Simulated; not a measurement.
# MgF2 (P4_2/mnm): Se_F, q = 0

Aim: the structure, spin and electronic states of Se_F in MgF2 (P4_2/mnm) with charge 0. The model is a cell of 72 host atoms with 1 F taken out and 1 Se put in.

Main program and level: unnamed code; plane-wave PAW DFT, PBEsol; relaxation and single points of a defect supercell.

### Step 1. The starting structure

The cell holds 72 atoms: 24 Mg, 47 F and 1 Se. Its edges and angles: a = 9.279 Å, b = 9.279 Å, c = 9.191 Å, α = 90.0°, β = 90.0°, γ = 90.0°. It derives from MgF2 (space group P4_2/mnm). Nearest the centre at fractional (0.402, 0.598, 0.500): Se28 at 0.00 Å, Mg25 at 1.99 Å, Mg62 at 2.00 Å, Mg68 at 2.00 Å, F48 at 2.58 Å, F29 at 2.82 Å, F15 at 2.82 Å, F35 at 2.82 Å.

Coordinates:

```xyz
72
Lattice="9.2787 0.0000 0.0000 0.0000 9.2787 0.0000 0.0000 0.0000 9.1909" Properties=species:S:1:pos:R:3 pbc="T T T"
Mg    2.3197    2.3197    1.5318
Mg    0.0000    0.0000    0.0000
F     3.2315    3.2315    0.0000
F     3.7276    0.9118    1.5318
F     1.4079    1.4079    0.0000
F     0.9118    3.7276    1.5318
Mg    2.3197    2.3197    4.5955
Mg    0.0000    0.0000    3.0636
F     3.2315    3.2315    3.0636
F     3.7276    0.9118    4.5955
F     1.4079    1.4079    3.0636
F     0.9118    3.7276    4.5955
Mg    2.3197    2.3197    7.6591
Mg    0.0000    0.0000    6.1273
F     3.2315    3.2315    6.1273
F     3.7276    0.9118    7.6591
F     1.4079    1.4079    6.1273
F     0.9118    3.7276    7.6591
Mg    2.3197    6.9591    1.5318
Mg    0.0000    4.6394    0.0000
F     3.2315    7.8709    0.0000
F     3.7276    5.5512    1.5318
F     1.4079    6.0472    0.0000
F     0.9118    8.3669    1.5318
Mg    2.3197    6.9591    4.5955
Mg    0.0000    4.6394    3.0636
F     3.2315    7.8709    3.0636
Se    3.7276    5.5512    4.5955
F     1.4079    6.0472    3.0636
F     0.9118    8.3669    4.5955
Mg    2.3197    6.9591    7.6591
Mg    0.0000    4.6394    6.1273
F     3.2315    7.8709    6.1273
F     3.7276    5.5512    7.6591
F     1.4079    6.0472    6.1273
F     0.9118    8.3669    7.6591
Mg    6.9591    2.3197    1.5318
Mg    4.6394    0.0000    0.0000
F     7.8709    3.2315    0.0000
F     8.3669    0.9118    1.5318
F     6.0472    1.4079    0.0000
F     5.5512    3.7276    1.5318
Mg    6.9591    2.3197    4.5955
Mg    4.6394    0.0000    3.0636
F     7.8709    3.2315    3.0636
F     8.3669    0.9118    4.5955
F     6.0472    1.4079    3.0636
F     5.5512    3.7276    4.5955
Mg    6.9591    2.3197    7.6591
Mg    4.6394    0.0000    6.1273
F     7.8709    3.2315    6.1273
F     8.3669    0.9118    7.6591
F     6.0472    1.4079    6.1273
F     5.5512    3.7276    7.6591
Mg    6.9591    6.9591    1.5318
Mg    4.6394    4.6394    0.0000
F     7.8709    7.8709    0.0000
F     8.3669    5.5512    1.5318
F     6.0472    6.0472    0.0000
F     5.5512    8.3669    1.5318
Mg    6.9591    6.9591    4.5955
Mg    4.6394    4.6394    3.0636
F     7.8709    7.8709    3.0636
F     8.3669    5.5512    4.5955
F     6.0472    6.0472    3.0636
F     5.5512    8.3669    4.5955
Mg    6.9591    6.9591    7.6591
Mg    4.6394    4.6394    6.1273
F     7.8709    7.8709    6.1273
F     8.3669    5.5512    7.6591
F     6.0472    6.0472    6.1273
F     5.5512    8.3669    7.6591
```

Known beforehand: the electronic dielectric constant, (2.03, 2.03, 2.06), and the static one, (5.73, 5.73, 4.84), from a response run on this crystal (DFPT, PBEsol) at that run's own cell.

The cell's shortest repeat is 9.2 Å.

The total moment is held at 1 μB.

### Step 2. Geometry, PBEsol

Each atom starts 0.05 Å or so off its site in a random direction: a symmetric start keeps its symmetry, and would miss off-centre moves and Jahn–Teller distortions. Forces are taken at one point at (¼, ¼, ¼). The electron count is odd, so at least one spin is unpaired; this run locks the moment at 1 μB.

File q0_M1.relax/input.yaml:

```yaml
crystal:
  lattice:
    - [4.63936861, 0.0, 0.0]
    - [0.0, 4.63936861, 0.0]
    - [0.0, 0.0, 3.06364118]
  atoms:
    - { symbol: Mg, position: [0.5, 0.5, 0.5] }
    - { symbol: Mg, position: [0.0, 0.0, 0.0] }
    - { symbol: F, position: [0.69653738, 0.69653738, 0.0] }
    - { symbol: F, position: [0.80346262, 0.19653738, 0.5] }
    - { symbol: F, position: [0.30346262, 0.30346262, 0.0] }
    - { symbol: F, position: [0.19653738, 0.80346262, 0.5] }
  supercell: [2, 2, 3]
  defects: [{ substitution: { at: 27, symbol: Se } }]
basis:
  ecutwfc: 420
  xc_grid: 2
hamiltonian:
  xc: pbesol
  pseudopotentials: { kind: paw, paw: { folder: soft_1 }, xc_functional: pbe }
kpoints:
  mp_grid: { grid: [1, 1, 1], shift: [0.25, 0.25, 0.25] }
magnetization:
  spin_polarized: true
  initial_magnetization: 1
  spin_locking: { lock_magnetization: hard }
scf:
  occupations: { method: fixed }
  max_iter: 60
output:
  forces: true
  charged_corrections: { epsilon: [2.03, 2.03, 2.06], static_epsilon: [5.73, 5.73, 4.84] }
relax:
  f_tol: 0.02
  max_steps: 80
  random_displacement: { amplitude: 0.05, seed: 7166 }
checkpoint:
  write: "../q0_M1.relax.run"
  compress: false
  write_wavefunctions: true
  write_every: 100000
```

The run is started by

```
dft run input.yaml --threads 4 --pin off --max-ram 15073MiB --backend cpu --events-out ev --progress --plain --runs-dir out
```

Numbers of over 12 decimals in the logs are rounded to 6 here.

The log of the run:

```text
[... repeated set-up lines and file paths are left out, and long positions are rounded to six places ...]
Engine: dft, aarch64-unknown-linux-gnu
Pseudopotentials: kind: paw
Pseudopotential: Mg, paw, valence charge 10, recommended cutoff 420 eV (normal), soft_1/Mg.paw
Pseudopotential: F, paw, valence charge 7, recommended cutoff 420 eV (normal), soft_1/F.paw
Pseudopotential: Se, paw, valence charge 16, recommended cutoff 420 eV (normal), soft_1/Se.paw
Functional definition: PBEsol
  exchange = pbesol_x
  correlation = pbesol_c
Crystal: 72 atoms, lattice volume = 791.292 Å³
Basis set: ecut = 420 eV, 15483 PW (Γ), exchange–correlation on 128×128×128 points (8 copies of the dense FFT grid, shifted against one another)
Bands: 365, of which v1, the nominal top of the filled ones, is band 293 counted from 1 (292 counted from 0)
Symmetry: 1 space group operations
k-points: 1
Non-local potential: Mg, projectors of the file, l = 0: 3, l = 1: 2, l = 2: 1
Non-local potential: F, projectors of the file, l = 0: 2, l = 1: 2, l = 2: 1
Non-local potential: Se, projectors of the file, l = 0: 2, l = 1: 2, l = 2: 3, l = 3: 1
PAW form: soft (Blöchl's): semilocal exchange-correlation on the pseudo side does not see the compensation charge
PAW frozen core: Mg, regenerated for the run's functional, and the local potential with it (the file was generated under x = pbe(κ = 0.804, μ = 0.219515), c = pbe(β = 0.066725))
PAW frozen core: F, regenerated for the run's functional, and the local potential with it (the file was generated under x = pbe(κ = 0.804, μ = 0.219515), c = pbe(β = 0.066725))
PAW frozen core: Se, regenerated for the run's functional, and the local potential with it (the file was generated under x = pbe(κ = 0.804, μ = 0.219515), c = pbe(β = 0.066725))
PAW one-centre angular grid: Mg, 110 points (default); XC on 64 Gauss nodes
PAW one-centre angular grid: F, 110 points (default); XC on 64 Gauss nodes
PAW one-centre angular grid: Se, 590 points (default); XC on 64 Gauss nodes
Initial density: superposition of atomic densities (chi_scale 0.1, normalization cell, long waves kept (reshape's long-wave potential 0.77 eV rms))
Starting moments: Σ|m| = 1 μB on 72 of 72 sites
Initial wavefunctions: pseudopotential atomic-orbital guess
Functional: x = pbesol(κ = 0.804, μ = 0.123457), c = pbesol(β = 0.046)
SCF iter   1: F=—  HF=-89084.693286 eV  |F-HF|=—  |Δ(HF+E_count)|=         —  Δρ=6.59e-2 (↑6.15e-2 ↓6.59e-2)  dr2=1.20e2  dr2_m=4.67e-1  M=1.000 μB ∫|m|=1.057 μB  β_m=0.30  ethr=3.10e-3  ⟨swp⟩=6.0  Hψ=2192  notcnv=0  defer=140
preconditioner: auto → Resta (q_TF=auto, 2.594 Å⁻¹)  ε∞=3.1  [insulator: Δε(μ)=0.200 eV  Ē_g=17.896 eV  n_scr=250 (ndim 8)  ℏωp=25.8 eV  f_vac=0.004  ε∞_Penn≈3.1]
spin=Collinear: Resta preconditioning applied to the charge; magnetization (m = ρ↑ − ρ↓) channel mixes plain (no charge-response kernel on spin).
SCF iter   2: F=—  HF=-89057.838082 eV  |F-HF|=—  |Δ(HF+E_count)|=    2.69e1  Δρ=3.73e-2 (↑3.46e-2 ↓3.73e-2)  dr2=4.78e1  dr2_m=1.11e-1  M=1.000 μB ∫|m|=1.058 μB  β_m=0.48  ethr=3.10e-3  ⟨swp⟩=2.5  Hψ=1330  notcnv=0  defer=140
SCF iter   3: F=—  HF=-89046.607154 eV  |F-HF|=—  |Δ(HF+E_count)|=    1.12e1  Δρ=1.91e-2 (↑1.45e-2 ↓1.91e-2)  dr2=7.04e0  dr2_m=2.50e-1  M=1.000 μB ∫|m|=1.165 μB  β_m=0.51  ethr=3.10e-3  ⟨swp⟩=3.0  Hψ=1324  notcnv=0  defer=139
SCF iter   4: F=—  HF=-89045.277733 eV  |F-HF|=—  |Δ(HF+E_count)|=    1.33e0  Δρ=7.51e-3 (↑6.12e-3 ↓7.51e-3)  dr2=1.39e0  dr2_m=7.67e-2  M=1.000 μB ∫|m|=1.133 μB  β_m=0.62  ethr=1.20e-3  ⟨swp⟩=2.0  Hψ=1325  notcnv=0  defer=139
SCF iter   5: F=—  HF=-89045.070008 eV  |F-HF|=—  |Δ(HF+E_count)|=   2.08e-1  Δρ=2.32e-3 (↑1.75e-3 ↓2.32e-3)  dr2=1.54e-1  dr2_m=4.05e-3  M=1.000 μB ∫|m|=1.096 μB  β_m=0.68  ethr=2.37e-4  ⟨swp⟩=2.0  Hψ=1079  notcnv=0  defer=139
SCF iter   6: F=—  HF=-89045.065397 eV  |F-HF|=—  |Δ(HF+E_count)|=   4.61e-3  Δρ=6.78e-4 (↑6.78e-4 ↓6.39e-4)  dr2=1.20e-2  dr2_m=1.22e-4  M=1.000 μB ∫|m|=1.080 μB  β_m=0.83  ethr=2.64e-5  ⟨swp⟩=3.0  Hψ=1021  notcnv=0  defer=141
SCF iter   7: F=—  HF=-89045.072727 eV  |F-HF|=—  |Δ(HF+E_count)|=   7.33e-3  Δρ=3.52e-4 (↑3.38e-4 ↓3.52e-4)  dr2=2.52e-3  dr2_m=7.92e-6  M=1.000 μB ∫|m|=1.074 μB  β_m=0.73  ethr=2.05e-6  ⟨swp⟩=2.0  Hψ=1229  notcnv=0  defer=141
SCF iter   8: F=—  HF=-89045.074247 eV  |F-HF|=—  |Δ(HF+E_count)|=   1.52e-3  Δρ=7.96e-5 (↑7.96e-5 ↓7.90e-5)  dr2=1.42e-4  dr2_m=1.58e-6  M=1.000 μB ∫|m|=1.073 μB  β_m=0.82  ethr=4.30e-7  ⟨swp⟩=2.0  Hψ=1203  notcnv=0  defer=141
SCF iter   9: F=—  HF=-89045.074364 eV  |F-HF|=—  |Δ(HF+E_count)|=   1.18e-4  Δρ=3.95e-5 (↑3.93e-5 ↓3.95e-5)  dr2=2.94e-5  dr2_m=1.17e-7  M=1.000 μB ∫|m|=1.073 μB  β_m=0.75  ethr=2.43e-8  ⟨swp⟩=2.0  Hψ=1135  notcnv=0  defer=141
SCF iter  10: F=-89045.074367 eV  HF=-89045.074367 eV  |F-HF|=5.61e-7  |Δ(HF+E_count)|=   2.60e-6  Δρ=9.09e-6 (↑7.67e-6 ↓9.09e-6)  dr2=1.86e-6  dr2_m=3.52e-8  M=1.000 μB ∫|m|=1.073 μB  ethr=1.71e-9  ⟨swp⟩=4.0  Hψ=2029  notcnv=0
SCF 1 converged in 10 iterations: F = -89045.074367 eV  dr2 = 1.86e-6
  greatest PAW one-centre occupation: 1.000 electrons in one spin orbital (limit 2), on the Mg atom at site 61 (counted from 0), in its partial waves of l = 1
relax step   1: F+E_penalty+E_count = -89045.07436749 eV  Δ(F+E_penalty+E_count) = +0.000e0 eV  max|allowed force component| = 6.291e0 eV/Å  Δτ_max = 0.0000 Å  (10 SCF iters, dr2 threshold 1.00e-5 eV, accepted)
[... the SCF cycles and remarks between the steps are left out from here to the last step ...]
relax step   2: F+E_penalty+E_count = -89048.13264763 eV  Δ(F+E_penalty+E_count) = -3.058e0 eV  max|allowed force component| = 2.108e0 eV/Å  Δτ_max = 0.1989 Å  (6 SCF iters, dr2 threshold 1.00e-4 eV, accepted)
relax step   3: F+E_penalty+E_count = -89049.32588478 eV  Δ(F+E_penalty+E_count) = -1.193e0 eV  max|allowed force component| = 3.977e-1 eV/Å  Δτ_max = 0.2000 Å  (6 SCF iters, dr2 threshold 1.00e-4 eV, accepted)
relax step   4: F+E_penalty+E_count = -89049.36772789 eV  Δ(F+E_penalty+E_count) = -4.184e-2 eV  max|allowed force component| = 2.926e-1 eV/Å  Δτ_max = 0.2000 Å  (7 SCF iters, dr2 threshold 9.89e-6 eV, accepted)
relax step   5: F+E_penalty+E_count = -89049.40959998 eV  Δ(F+E_penalty+E_count) = -4.187e-2 eV  max|allowed force component| = 7.503e-2 eV/Å  Δτ_max = 0.1492 Å  (7 SCF iters, dr2 threshold 5.35e-6 eV, accepted)
SCF iter   1: F=—  HF=-89049.424869 eV  |F-HF|=—  |Δ(HF+E_count)|=         —  Δρ=1.86e-3 (↑1.15e-3 ↓1.86e-3)  dr2=5.84e-2  dr2_m=2.30e-3  M=1.000 μB ∫|m|=1.076 μB  β_m=0.30  ethr=2.01e-4  ⟨swp⟩=4.5  Hψ=1548  notcnv=0  defer=139
SCF iter   2: F=—  HF=-89049.413836 eV  |F-HF|=—  |Δ(HF+E_count)|=   1.10e-2  Δρ=1.17e-3 (↑6.88e-4 ↓1.17e-3)  dr2=2.01e-2  dr2_m=1.14e-3  M=1.000 μB ∫|m|=1.076 μB  β_m=0.51  ethr=9.98e-6  ⟨swp⟩=2.5  Hψ=1324  notcnv=0  defer=141
SCF iter   3: F=—  HF=-89049.409661 eV  |F-HF|=—  |Δ(HF+E_count)|=   4.18e-3  Δρ=1.65e-4 (↑1.65e-4 ↓1.54e-4)  dr2=1.79e-4  dr2_m=8.07e-5  M=1.000 μB ∫|m|=1.076 μB  β_m=0.75  ethr=3.43e-6  ⟨swp⟩=3.0  Hψ=1138  notcnv=0  defer=141
SCF iter   4: F=—  HF=-89049.410249 eV  |F-HF|=—  |Δ(HF+E_count)|=   5.89e-4  Δρ=9.19e-5 (↑9.19e-5 ↓8.78e-5)  dr2=1.24e-4  dr2_m=1.85e-6  M=1.000 μB ∫|m|=1.076 μB  β_m=0.68  ethr=3.06e-8  ⟨swp⟩=3.0  Hψ=1280  notcnv=0  defer=141
SCF iter   5: F=—  HF=-89049.410216 eV  |F-HF|=—  |Δ(HF+E_count)|=   3.36e-5  Δρ=1.68e-5 (↑1.52e-5 ↓1.68e-5)  dr2=4.72e-6  dr2_m=5.49e-8  M=1.000 μB ∫|m|=1.076 μB  β_m=0.73  ethr=2.11e-8  ⟨swp⟩=2.0  Hψ=970  notcnv=0  defer=136
SCF iter   6: F=—  HF=-89049.412048 eV  |F-HF|=—  |Δ(HF+E_count)|=   1.83e-3  Δρ=2.84e-6 (↑2.84e-6 ↓2.71e-6)  dr2=2.90e-7  dr2_m=1.23e-8  M=1.000 μB ∫|m|=1.076 μB  β_m=0.86  ethr=8.07e-10  ⟨swp⟩=2.0  Hψ=1131  notcnv=0  defer=136
iter 7 did not close the SCF: its close was put off for a magnetic moment that had not settled (scf_convergence_deferred on its scf_iter line)
SCF iter   7: F=-89049.412049 eV  HF=-89049.412049 eV  |F-HF|=1.19e-9  |Δ(HF+E_count)|=   2.34e-7  Δρ=1.42e-6 (↑1.42e-6 ↓1.26e-6)  dr2=4.28e-8  dr2_m=1.01e-9  M=1.000 μB ∫|m|=1.076 μB  β_m=0.93  ethr=1.71e-11  ⟨swp⟩=4.0  Hψ=2177  notcnv=0
SCF iter   8: F=-89049.412049 eV  HF=-89049.412049 eV  |F-HF|=2.36e-8  |Δ(HF+E_count)|=   2.00e-8  Δρ=1.29e-6 (↑1.28e-6 ↓1.29e-6)  dr2=2.81e-8  dr2_m=1.46e-11  M=1.000 μB ∫|m|=1.076 μB  ethr=7.31e-12  ⟨swp⟩=2.0  Hψ=1963  notcnv=0
SCF 6 converged in 8 iterations: F = -89049.412049 eV  dr2 = 2.81e-8
relax step   6: F+E_penalty+E_count = -89049.41204867 eV  Δ(F+E_penalty+E_count) = -2.449e-3 eV  max|allowed force component| = 6.644e-3 eV/Å  Δτ_max = 0.0458 Å  (8 SCF iters, accepted)
NSCF: frozen V_eff on 1 k-points
the band table was solved once a step of the walk had ended and its energy, with any forces and stress, was formed, with the checks that follow a solve (3006 applications of the Hamiltonian). They found nothing against the state; [...]
SCF converged after 8 iterations
Stability checked in part: among states of this total moment the steps that led to this state did not find it unstable. No probe was made; neither looks for a lower state of another moment (fixed_total_moment; see scf.lower_state_search)
Magnetization: 1.0000 μB (293.0000 up, 292.0000 down)
Absolute magnetization: 1.0673 μB (∫|ρ↑−ρ↓|, with the PAW one-centre terms)
Spin contamination: 0.0022 ħ² per cell (⟨S²⟩ above its minimum at these occupations)
Per-site moments (μB) at R_I (Å): [(0.000121578, 0.817634), (-1.5735231872113838e-6, 0.808121), (4.053177671315552e-5, 0.821932), [... 69 left out ...]
Free energy (F): -89049.412049 eV
Harris-Foulkes:  -89049.412049 eV  (|F-HF|=2.36e-8)
Internal energy: -89049.412049 eV  (E = F + TS)
E sigma→0 (E₀):  -89049.412049 eV
Fermi energy:    5.288840 (↑ 5.024509, ↓ 5.288840) eV
--- Per-component energies (eV) ---
  E_band       = -10107.976639
  E_kinetic    = 11175.849650
  E_local      = -67838.993607  (includes V_loc(G=0)·N_el)
  E_nonlocal   = 8448.370642
  E_hartree    = 24146.305017
  E_xc         = -4321.604761
  E_vxc        = -5563.440267  (∫ρ·V_xc dr)
  E_paw        = -18360.311783  (= ΣΔE_a)
  E_vpaw       = -4622.410920  (= ΣTr[D̂ρ^β])
  E_aug_tail   = 0.028979  (compensation charges beyond the density's cutoff)
  E_ewald      = -42303.472139
  E_core_change = 4.415953  (= ΣΔE_core)
  E_smearing   = -0.000000  (= −TS)
  E_closure    = 0.000000  (closes the sum)
  Σ components = -89049.412049   (vs F -89049.412049, Δ=0.00e0)
--- Forces (eV/Å), atoms counted from 1 ---
  atom   1  Mg     0.00030744     0.00358822     0.00131833
  atom   2  Mg     0.00243205    -0.00157131    -0.00022765
  [... 12 atoms left out ...]
  atom  15  F     -0.00291663     0.00071986    -0.00104132
  [... 9 atoms left out ...]
  atom  25  Mg    -0.00505718     0.00516624     0.00015748
  [... 2 atoms left out ...]
  atom  28  Se     0.00299835     0.00079502     0.00028736
  atom  29  F     -0.00143537    -0.00284180     0.00014405
  [... 3 atoms left out ...]
  atom  33  F      0.00085717     0.00033334     0.00130873
  [... 1 atom left out ...]
  atom  35  F     -0.00161161    -0.00301525    -0.00036423
  [... 12 atoms left out ...]
  atom  48  F      0.00056346    -0.00045113     0.00043315
  [... 13 atoms left out ...]
  atom  62  Mg     0.00101754    -0.00250168     0.00129756
  [... 5 atoms left out ...]
  atom  68  Mg     0.00182019    -0.00190836    -0.00153801
  [... 2 atoms left out ...]
  atom  71  F      0.00157506     0.00144756     0.00011323
  [... 1 atom left out ...]
  max |Σ_I F_I| component: 3.14e-5 eV/Å
--- Band table (eV) ---
  k-point 0 ↑: bands = ["-68.0839", "-68.0789", "-67.9902", "-67.9893", [... 357 left out ...] "18.0336", "18.0732", "18.0923", "18.1796"]
  k-point 0 ↓: bands = ["-68.0840", "-68.0790", "-67.9901", "-67.9893", [... 357 left out ...] "18.0441", "18.0915", "18.1096", "18.1880"]
--- Relaxed structure (6 steps of the walk, 6 accepted, 0 SCFs on fresh bases) ---
  F+E_penalty+E_count = -89049.41204867 eV   max|allowed force component| = 6.644e-3 eV/Å
  atoms:
    - { symbol: Mg, position: [0.250339, 0.248154, 0.165441] }
    - { symbol: Mg, position: [0.002553, -0.002855, -3.830287089508645e-5] }
    [... 12 atoms left out ...]
    - { symbol: F, position: [0.358609, 0.335884, 0.670958] }
    [... 9 atoms left out ...]
    - { symbol: Mg, position: [0.214661, 0.785136, 0.499970] }
    [... 2 atoms left out ...]
    - { symbol: Se, position: [0.390322, 0.607213, 0.499941] }
    - { symbol: F, position: [0.129614, 0.670264, 0.330129] }
    [... 3 atoms left out ...]
    - { symbol: F, position: [0.330210, 0.869180, 0.669597] }
    [... 1 atom left out ...]
    - { symbol: F, position: [0.129672, 0.670226, 0.669782] }
    [... 12 atoms left out ...]
    - { symbol: F, position: [0.609078, 0.391286, 0.499958] }
    [... 13 atoms left out ...]
    - { symbol: Mg, position: [0.521422, 0.478210, 0.317943] }
    [... 5 atoms left out ...]
    - { symbol: Mg, position: [0.521456, 0.478285, 0.681973] }
    [... 2 atoms left out ...]
    - { symbol: F, position: [0.662928, 0.641672, 0.670842] }
    [... 1 atom left out ...]
```

It took 3.3 min on 4 threads of Arm Neoverse V1, shared host; peak memory 3.2 GiB.

The steps of the relaxation:

| step | energy less that of the first step (eV) | largest force component (eV/Å) |
| --- | --- | --- |
| 1 | 0.0000 | 6.2910 |
| 2 | -3.0583 | 2.1082 |
| 3 | -4.2515 | 0.3977 |
| 4 | -4.2934 | 0.2926 |
| 5 | -4.3352 | 0.0750 |
| 6 | -4.3377 | 0.0066 |

The atoms that moved most (Å, from the sites as typed, ahead of the random displacement, the mean shift of all atoms taken out):

| atom | dx | dy | dz | length |
| --- | --- | --- | --- | --- |
| Mg25 | -0.323 | 0.325 | 0.000 | 0.458 |
| Mg62 | 0.203 | -0.203 | -0.141 | 0.320 |
| Mg68 | 0.204 | -0.203 | 0.141 | 0.320 |
| F30 | -0.191 | 0.201 | 0.000 | 0.277 |
| F29 | -0.201 | 0.171 | -0.029 | 0.265 |
| F35 | -0.200 | 0.170 | 0.029 | 0.264 |
| F33 | -0.163 | 0.193 | 0.027 | 0.254 |
| F27 | -0.163 | 0.193 | -0.027 | 0.254 |

The largest force component ends at 0.0066 eV/Å, within the tolerance of 0.02 eV/Å. The energy fell by 4.34 eV, counted from the randomly displaced start.

Neighbours of Se28 at the end:

| atom | distance (Å) |
| --- | --- |
| Mg25 | 2.320 |
| Mg62 | 2.390 |
| Mg68 | 2.390 |
| F48 | 2.852 |
| F35 | 2.937 |
| F29 | 2.938 |
| F27 | 2.941 |
| F33 | 2.941 |
| F15 | 2.983 |
| F9 | 2.983 |
| F65 | 2.994 |
| F71 | 2.995 |

(Part 1 of 2 ends here.)

[Logs are printed without paths, hosts, clocks, repeated set-up lines and the standing remarks that a program may print on its own settings, such as how far it seeks lower states.]

[Hosts, paths, dates, database ids (printed as entryN), source tags and the programs' standing remarks are cut or masked in the printed files.]

[A defect's name tells the site on which it was built; relaxed atoms can leave that site.]

[For some hosts the program warned that the k-mesh of the response run may be too coarse for force constants and the static dielectric constant; such warnings are not shown here.]
